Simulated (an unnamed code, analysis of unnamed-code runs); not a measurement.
# F_i (6-fold void) (−1) in a 54-atom cell of Ba2ZnF6 (I4/mmm), part 2 of 2

One charge state (−1) of a self-interstitial in Ba2ZnF6 (I4/mmm), run in a cell of 54 host atoms with 1 F put in.

unnamed code; plane-wave PAW DFT, PBEsol; relaxation and single points of a defect supercell at fixed charge in a uniform background.

So far: The starting structure; Relaxation, PBEsol.

## (3) Single point on the relaxed structure

Level of this step: plane-wave PAW DFT, PBEsol; single point of a charged defect supercell on the structure relaxed with PBEsol; PAW set soft_1 (unnamed code).

This run also reports how far each state near the gap is spread.

Contents of qm1.point/input.yaml:

```yaml
crystal:
  checkpoint: "../qm1.relax_smeared.run"
  host: checkpoint
total_charge: -1
basis:
  ecutwfc: 420
  xc_grid: 2
hamiltonian:
  xc: pbesol
  pseudopotentials: { kind: paw, paw: { folder: soft_1 }, xc_functional: pbe }
kpoints:
  mp_grid: { grid: [1, 1, 1] }
scf:
  occupations: { method: fermi_dirac, width: 0.01 }
  max_iter: 60
output:
  forces: true
  eigenvalues: true
  charged_corrections:
    epsilon: [2.72, 2.72, 2.66]
    static_epsilon: [22.51, 22.51, 20.31]
    defect_position: [0.930564, 0.799821, 0.75]
  eigenstates: { localisation: true }
  populations: true
  band_densities: [{ bands: [v1, v1] }, { bands: [c1, c1] }]
  write_density: true
  write_potential: true
  volumetric_format: npy
checkpoint:
  read: "../qm1.relax_smeared.run"
  write: "../qm1.point.run"
  compress: false
  write_wavefunctions: false
  write_every: 100000
```

Started as:

```sh
$ dft run input.yaml --threads 4 --pin off --max-ram 11304MiB --backend cpu --events-out ev --progress --plain --runs-dir out
```

Numbers of over 12 decimals in the logs are rounded to 6 here.

Log:

```text
[...]
crystal.checkpoint: the structure is that of <dir>, a `relax` run, at its step 16: its result, under pbesol at a charge of -1 e; 55 atoms read, 0 with a starting moment; crystal.structure_sha256 for this input is
[...]
Crystal: 55 atoms, lattice volume = 802.430 Å³
Basis set: ecut = 420 eV, 15695 PW (Γ), exchange–correlation on 120×180×120 points (8 copies of the dense FFT grid, shifted against one another)
Bands: 281, of which v1, the nominal top of the filled ones, is band 226 counted from 1 (225 counted from 0)
Symmetry: 1 space group operations
[...]
k-points: 1
[...]
SCF iter   1: F=—  HF=-119727.185083 eV  |F-HF|=—  |Δ(HF+E_count)|=         —  Δρ=1.98e-6  dr2=2.10e-8  ethr=1.47e-11  ⟨swp⟩=4.0  Hψ=691  notcnv=0
[...]
SCF iter   2: F=-119727.185083 eV  HF=-119727.185083 eV  |F-HF|=2.02e-9  |Δ(HF+E_count)|=  4.51e-10  Δρ=8.49e-7  dr2=6.28e-9  ethr=4.66e-12  ⟨swp⟩=7.0  Hψ=1503  notcnv=0
SCF 1 converged in 2 iterations: F = -119727.185083 eV  dr2 = 6.28e-9
[...]
SCF converged after 2 iterations
Free energy (F): -119727.185083 eV
[...]
Internal energy: -119727.185083 eV  (E = F + TS)
E sigma→0 (E₀):  -119727.185083 eV
Fermi energy:    8.061956 eV
[...]
--- Forces (eV/Å), atoms counted from 1 ---
  atom   1  Ba     0.00024725    -0.00007027     0.00021408
  atom   2  Ba    -0.00055575    -0.00144121    -0.00055088
  [... 18 atoms left out ...]
  atom  21  Zn    -0.00108688    -0.00227343     0.00030534
  [... 1 atom left out ...]
  atom  23  F      0.00036152    -0.00009218    -0.00030050
  [... 3 atoms left out ...]
  atom  27  F     -0.00074345     0.00017669     0.00054345
  [... 5 atoms left out ...]
  atom  33  F      0.00032400    -0.00003217     0.00060942
  [... 3 atoms left out ...]
  atom  37  Ba     0.00070398     0.00040558    -0.00002899
  [... 8 atoms left out ...]
  atom  46  Ba    -0.00040850     0.00049242    -0.00012992
  [... 1 atom left out ...]
  atom  48  Zn    -0.00020987     0.00249460     0.00068419
  [... 1 atom left out ...]
  atom  50  F      0.00041884     0.00057807     0.00034188
  [... 2 atoms left out ...]
  atom  53  F      0.00014417     0.00036594    -0.00018267
  [... 1 atom left out ...]
  atom  55  F      0.00004404     0.00057806    -0.00062971
  max |Σ_I F_I| component: 1.75e-5 eV/Å
[...]
F Makov-Payne    = n/a  (the rows are of the electrons' constant alone; dft place-levels tells what screens the charge)
[...]
--- Band table (eV) ---
[...]
--- Löwdin populations: 55 sites ---
  site symbol       q [e]
     0     Ba      8.2247
     1     Ba      8.2239
  [... 18 atoms left out ...]
    20     Zn     10.4716
  [... 1 atom left out ...]
    22      F      7.7431
  [... 3 atoms left out ...]
    26      F      7.7460
  [... 5 atoms left out ...]
    32      F      7.7499
  [... 3 atoms left out ...]
    36     Ba      8.2199
  [... 8 atoms left out ...]
    45     Ba      8.2223
  [... 1 atom left out ...]
    47     Zn     10.4623
  [... 1 atom left out ...]
    49      F      7.7440
  [... 2 atoms left out ...]
    52      F      7.7756
  [... 1 atom left out ...]
    54      F      7.7462
  spilling = 0.007938 (of n_electrons = 452.000000)
--- Band densities, each state counted as filled ---
  window                                       electrons  max residual (eV)  cut levels
  bands: [v1, v1]                               2.000000             3.3e-9           0
  bands: [c1, c1]                               2.000000             3.9e-5           0
```

Run time: 5.6 s. Hardware: 4 threads of Arm Neoverse V1, shared host; peak memory 1.1 GiB; 20 s of CPU time.

From eigenstates.tsv, first k-point; energies on the run's zero. The participation number counts the atoms that a state is spread over, of 55; bands count from 0.

```tsv
spin	band	energy (eV)	occupation	participation	largest share on	share
both	220	5.225	2.00	13.0	Zn48	0.18
both	221	5.317	2.00	18.8	Zn3	0.12
both	222	5.403	2.00	6.4	Zn48	0.27
both	223	5.456	2.00	9.0	F54	0.19
both	224	5.474	2.00	17.3	Zn12	0.13
both	225	5.502	2.00	18.7	Zn30	0.10
both	226	10.622	0.00	35.3	Zn39	0.06
both	227	11.870	0.00	27.4	Zn39	0.08
both	228	12.156	0.00	26.0	Zn21	0.11
both	229	12.448	0.00	31.2	Ba11	0.07
both	230	12.500	0.00	35.3	Zn12	0.06
```

Under PBEsol at the zone centre alone, the highest filled state is spread over 19 of 55 atoms, and the lowest empty one, 5.12 eV above it, is spread over 35 of 55 atoms.

Valence electrons by atom (Löwdin), nearest atoms first, with the excess over far atoms of the same element, which can also hold differences between inequivalent host sites (the log counts sites from 0):

```tsv
atom	distance from the centre (Å)	electrons	excess
F55	0.79	7.746	-0.006
F53	2.04	7.776	0.024
Ba46	2.10	8.222	-0.001
Ba37	2.32	8.220	-0.003
F23	2.46	7.743	-0.009
F50	2.48	7.744	-0.008
Zn48	2.53	10.462	-0.014
Zn21	2.74	10.472	-0.005
```

Smooth density of the highest filled band in the ab plane at fractional z = 0.750, through the centre, with atoms of Ba and F within 0.45 Å of it.

Ten steps, logarithmic in the rise over the least value, from '_' (0.00 Å⁻³) to '@' (0.12 Å⁻³), each cell a mean:
```
______________________________________________
______________________________________________
______________________________________________
________..::..________________________________
________--**==..____________....______________
________......______________....______________
______________________________________________
______________________________________________
______________________________________________
______________________________________________
______________________________________________
______..::..__________________..::____________
____..++@@++..______________::##%%::__________
____..==%%==..______________..++**::__________
________..____________________________________
______________________________________________
______________________________________________
______________________________________________
______________________________________________
______..::::__________________::--::__________
____..++@@**..______________..##@@==__________
______--**--__________________::==::__________
______________________________________________
______________________________________________
```
Columns run along a (8.2 Å), rows up along b (12.3 Å). Atoms in or near the plane, at fractional coordinates: Ba at (0.43, 0.29), F at (0.19, 0.13), Ba at (0.43, 0.62), F at (0.19, 0.46), F at (0.23, 0.81), Ba at (0.93, 0.28), F at (0.70, 0.14), F at (0.69, 0.46), F at (0.64, 0.80).

Smooth density of the lowest empty band in the ab plane at fractional z = 0.750, through the centre, with atoms of Ba and F within 0.45 Å of it.

Ten steps, logarithmic in the rise over the least value, from '_' (0.02 × 1e-2 Å⁻³) to '@' (3.94 × 1e-2 Å⁻³), each cell a mean:
```
--__..::----::__--++++++::__::----::..__--++++
::__..::::::..__--==++==..__::------::__::====
____..........____....____....::::::::..______
......__--==..__........::......__..::::::....
::::__::##%%--__..::::::::==++++--__::::::::::
::::..__==++..__......::::::..::....::::::::::
..::--::......__________........::----::..____
__::--------::__..--==--__..--------::....::::
::__::--------__::======....--------....==++==
::__::--------....====--__::--------....==++==
__..::::--------......__..::--::::::::....::..
::::....::..::------::----::..::--..::::::::::
--::..++@@##..::----------..--##%%==..::------
--::__==##++..::----------..::**##--..::------
..::::........::::......::::..__....::::......
....::----::::__..--==--....::------::__::==--
==__::------..__==++++++--__::------::..==++++
--__::------::__--==++==::__::------::..==++++
__..::::::::::::..........::::::::::::....::::
::::..::==--..::----------::..--++::..::::::::
--::..**@@%%::::--======--..--%%@@++__::------
--::__==##++..::----------::..==**--..::------
..::::......::::::......::::::......::::......
..__::::----::....--==::__::--------::__..----
```
Columns run along a (8.2 Å), rows up along b (12.3 Å). Atoms in or near the plane, at fractional coordinates: Ba at (0.43, 0.29), F at (0.19, 0.13), Ba at (0.43, 0.62), F at (0.19, 0.46), F at (0.23, 0.81), Ba at (0.93, 0.28), F at (0.70, 0.14), F at (0.69, 0.46), F at (0.64, 0.80).

Valence density in the ab plane at fractional z = 0.750, through the centre, with atoms of Ba and F within 0.45 Å of it. It is the smooth field of the valence electrons, not physical close to the nuclei.

Ten steps, logarithmic in the rise over the least value, from '_' (0 e/Å³) to '@' (12 e/Å³), each cell a mean:
```
++==::______..--++++++++==::________..==++++++
++--..______..--==++++++==::________..--==++++
--......::::::::--====--::::....______..------
..__..--**##**--........::==**++--..____..::::
::....==%%@@%%++::____..--##@@%%++::__..::==--
::....--**##**--..____..--++##**==..__..::----
..____..::::::..::----::::::::::..____..::::::
--::________..::==++++++==::________..::======
++--..______..--++++==++==--..______::==++++++
++--..______..--==++++++==::________::==++++++
--::........__..::--==--::............--======
....::==++==::..__......__..--++++==::....::..
__..==%%@@%%==..__________::**@@@@##--..______
__..==##@@##==..__________::++%%%%**--..______
....::--==--::..::::--::....::----::....::::::
==::..______..::==++++++==::..______..--==++++
++==..______..--++++==++==--..______::==++++++
++--..______..--==++++++==::..______::==++++++
--::............--====--::......::....::--====
....--++**++--..__......__..--**##++--........
__..++%%@@%%++::__________::++%%@@%%==..______
__..==##%%##==..__________..==####**--..______
::....::--::......::::::......::::::....::----
==--..________::====++==--..________..--==++++
```
Columns run along a (8.2 Å), rows up along b (12.3 Å). Atoms in or near the plane, at fractional coordinates: Ba at (0.43, 0.29), F at (0.19, 0.13), Ba at (0.43, 0.62), F at (0.19, 0.46), F at (0.23, 0.81), Ba at (0.93, 0.28), F at (0.70, 0.14), F at (0.69, 0.46), F at (0.64, 0.80).

## (4) Results

| Property | Result |
| --- | --- |
| charge | −1 |
| total moment | none, the run has no spin polarisation |
| energy gained in the first finished relaxation of this state as set up | 5.45 eV, from the start as set up |
| largest displacement from the places given at the start | 1.12 Å |
| neighbours of F55 | Zn 2.06, Zn 2.19, F 2.33, Ba 2.49, F 2.51, Ba 2.51 Å |
| highest filled state at the first k-point | spread over 19 of 55 atoms |
| lowest empty state at the first k-point | 5.12 eV above it, spread over 35 of 55 atoms |

In words: At charge −1 the cell relaxes by 5.45 eV from its start (a figure that depends in part on that start) in its first finished relaxation; after the last one (PBEsol) atoms stand up to 1.12 Å from the places given at the start; at the first k-point the highest filled state is spread over 19 of 55 atoms and the lowest empty one lies 5.12 eV above it. The energy fell by 5.452 eV from the randomly displaced start; against the sites as typed, F27 ends farthest off, by 1.12 Å, once the mean shift is taken out. F55 ends 0.79 Å from where it was put, so the defect's name tells the start alone. Atoms in the farther half of the cell moved by 0.11 Å (median): the host may distort by itself, the coarse k-points may move its atoms, or the cell is too small for the defect's strain, so these moves and energies may not be those of an isolated defect. Keep in mind: sampling at the zone centre alone can move energies of charged and open-shell states by tenths of an eV or more in cells of this size; the images are only 8.2 Å apart; PBEsol makes the gap too small and tends to spread out bound carriers; spin–orbit coupling, which can matter with heavy atoms, is left out.

[Logs are printed without paths, hosts, clocks, repeated set-up lines and the standing remarks that a program may print on its own settings, such as how far it seeks lower states.]

[Hosts, paths, dates, database ids (printed as entryN), source tags and the programs' standing remarks are cut or masked in the printed files.]

[A defect's name tells the site on which it was built; relaxed atoms can leave that site.]

[For some hosts the program warned that the k-mesh of the response run may be too coarse for force constants and the static dielectric constant; such warnings are not shown here.]
